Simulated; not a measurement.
# GaN (F-43m): H_i (antibonding, by N), q = −1, part 2 of 2

One charge state (−1) of a hydrogen interstitial in GaN (F-43m), run in a cell of 54 host atoms with 1 H put in.

Plane-wave PAW DFT, r2SCAN and HSE06; relaxation and single points of a defect supercell at fixed charge in a uniform background.

So far: The structure; Geometry, r2SCAN; Single point.

## 3. Single point (continued)

Level of this step: plane-wave PAW DFT, r2SCAN; single point of a supercell at fixed charge in a uniform background; PAW set soft_1.

States next to the filling edge at the first k-point, on the run's own zero (eigenstates.tsv). The participation number counts the atoms that a state is spread over, of 55; bands count from 0.

```
spin  band  energy (eV)  occupation  participation  largest share on  share
both   238        8.813        2.00           25.1               N24   0.09
both   239        8.979        2.00           32.1               N40   0.06
both   240        8.993        2.00           22.2               N22   0.14
both   241        9.313        2.00           35.2               N54   0.04
both   242        9.420        2.00           30.0               N32   0.06
both   243       11.855        2.00           14.6              Ga33   0.22
both   244       12.709        0.00           24.8              Ga33   0.16
both   245       13.832        0.00           43.9              Ga27   0.06
both   246       14.003        0.00           42.7              Ga33   0.06
both   247       14.137        0.00           51.0               Ga1   0.03
both   248       14.182        0.00           47.4               Ga5   0.03
```

Under r2SCAN at the first k-point of a 2×2×2 shifted mesh, the highest filled state is spread over 15 of 55 atoms, and the lowest empty one, 0.85 eV above it, is spread over 25 of 55 atoms.

## 4. Single point on the relaxed structure, HSE06

Exact exchange opens the gap and lessens the self-interaction that spreads bound carriers; this run is a single point, since a relaxation would cost many times more. This run also reports how far each state near the gap is spread.

Input file qm1.hybm/input.yaml:

```yaml
crystal:
  checkpoint: "../qm1.relax.run"
  host: checkpoint
total_charge: -1
basis:
  ecutwfc: 420
  xc_grid: 2
hamiltonian:
  xc: hse06
  pseudopotentials: { kind: paw, paw: { folder: soft_1 } }
kpoints:
  mp_grid: { grid: [2, 2, 2], shift: [0.5, 0.5, 0.5] }
scf:
  occupations: { method: fixed }
  max_iter: 80
output:
  forces: true
  charged_corrections:
    epsilon: 6.0
    static_epsilon: 10.56
    defect_position: [0.460735, 0.284462, 0.460735]
  eigenvalues: true
  eigenstates: { localisation: true }
checkpoint:
  write: "../qm1.hybm.run"
  compress: false
  write_wavefunctions: false
  write_every: 100000
```

The run is started by

```
$ dft run input.yaml --threads 32 --pin off --max-ram 84787MiB --backend cuda --events-out ev --progress --plain --runs-dir out --max-vram 78GiB
```

Numbers of over 12 decimals in the logs are rounded to 6 here.

Output:

```text
[...]
davidson cushion auto → on  (no smearing: the cushion is to keep the highest requested band from converging to the state above it; pin scf.eigensolver.cushion to override)
[...]
Crystal: 55 atoms, lattice volume = 614.353 Å³
Basis set: ecut = 420 eV, 12039 PW (Γ), exchange–correlation on 128×128×128 points (8 copies of the dense FFT grid, shifted against one another)
Bands: 299, of which v1, the nominal top of the filled ones, is band 244 counted from 1 (243 counted from 0)
Symmetry: 1 space group operations
[...]
k-points: 4 of 8 (time reversal used)
[...]
SCF iter   1: F=—  HF=-112550.145912 eV  |Δ(HF+E_count)|=         —  Δρ=1.09e-1  dr2=6.78e1  Hψ=3576
[...]
SCF iter   2: F=—  HF=-112537.136707 eV  |Δ(HF+E_count)|=    1.30e1  Δρ=6.30e-2  dr2=1.60e1  Hψ=3267
[...]
SCF 4 converged in 2 iterations: F = -112546.525766 eV  dr2 = 1.23e-8
[...]
hybrid SCF converged: 3 outer / 17 inner (+10 warm-up), last move |dexx| = 2.01e-8 eV, tail = 2.73e-8 eV
Stability not checked: this state was not tested for a lower state beside it, because the functional holds exact exchange (a hybrid, or Hartree-Fock), whose exchange loop this test does not read (fock_operator; see scf.lower_state_search)
Free energy (F): -112546.525766 eV
[...]
Internal energy: -112546.525766 eV  (E = F + TS)
E sigma→0 (E₀):  -112546.525766 eV
Fermi energy:    12.060669 eV
[...]
--- Forces (eV/Å), atoms counted from 1 ---
  atom   1  Ga    -0.00232390     0.00742611    -0.00048803
  atom   2  N      0.00545598    -0.01440528     0.00645881
  [... 4 atoms left out ...]
  [... 49 more lines of this table ...]
  max |Σ_I F_I| component: 3.19e-5 eV/Å
[...]
E_corr1          = +0.407697  (monopole, q²α_M/2εL)
[...]
--- Band table (eV) ---
[...]
```

Elapsed: 15 s, on 1 × NVIDIA GB200 with 32 threads of Arm Neoverse V2, shared host; peak memory 3.4 GiB.

Under HSE06 at a 2×2×2 shifted mesh the largest force component on this structure is 0.12 eV/Å, so it isn't at rest in these settings.

Under HSE06 at the first k-point of a 2×2×2 shifted mesh, the highest filled state is spread over 10 of 55 atoms, and the lowest empty one, 1.15 eV above it, is spread over 37 of 55 atoms.

From the caveats of place-levels on the HSE06 run of this state at a 2×2×2 shifted mesh, each cut to its opening words:

- charge −1: how wide its charge is, is not read beside other atoms or cores, and a band state would take no correction
- charge −1: a band-filling correction moves a carrier to the host's band edge, which changes its energy by -0.331 eV

## 5. Summary of results

```
charge                                                                 : −1
total moment                                                           : none, the run has no spin polarisation
energy gained in the first finished relaxation of this state as set up : 2.46 eV, from the start as set up
largest displacement from the places given at the start (r2SCAN)       : 0.80 Å
neighbours of H55 (r2SCAN)                                             : N 1.01, N 2.05, N 2.05, N 2.05, Ga 2.23, Ga 2.23, Ga 2.23 Å
highest filled state at the first k-point (r2SCAN, 2×2×2 shifted mesh) : spread over 15 of 55 atoms
lowest empty state at the first k-point (r2SCAN, 2×2×2 shifted mesh)   : 0.85 eV above it, spread over 25 of 55 atoms
highest filled state at the first k-point (HSE06, 2×2×2 shifted mesh)  : spread over 10 of 55 atoms
lowest empty state at the first k-point (HSE06, 2×2×2 shifted mesh)    : 1.15 eV above it, spread over 37 of 55 atoms
```

At charge −1 the cell relaxes by 2.46 eV from its start (a figure that depends in part on that start) in its first finished relaxation; after the last one (r2SCAN) atoms stand up to 0.80 Å from the places given at the start; at the first k-point (r2SCAN, 2×2×2 shifted mesh) the highest filled state is spread over 15 of 55 atoms and the lowest empty one lies 0.85 eV above it. place-levels (HSE06) holds charge −1 at 0 μB, and puts (0/−1) at 4.32 eV (with band filling) above the valence top, with a gap of 3.00 eV. The energy fell by 2.458 eV from the randomly displaced start; against the sites as typed, N28 ends farthest off, by 0.80 Å, once the mean shift is taken out. H55 ends 0.77 Å from where it was put, so the defect's name tells the start alone. Under r2SCAN at a 2×2×2 shifted mesh, the place-levels run that reads this state adds a band-filling term of -0.97 eV, which it does where it finds carriers beyond a band edge of the host. Under HSE06 at a 2×2×2 shifted mesh, the place-levels run that reads this state adds a band-filling term of -0.33 eV, which it does where it finds carriers beyond a band edge of the host. Limits (r2SCAN results): r2SCAN makes the gap too small and tends to spread out bound carriers.

[Logs are printed without paths, hosts, clocks, repeated set-up lines and the standing remarks that a program may print on its own settings, such as how far it seeks lower states.]

[Hosts, paths, dates, database ids (printed as entryN), source tags and the programs' standing remarks are cut or masked in the printed files.]

[A defect's name tells the site on which it was built; relaxed atoms can leave that site.]

[For some hosts the program warned that the k-mesh of the response run may be too coarse for force constants and the static dielectric constant; such warnings are not shown here.]
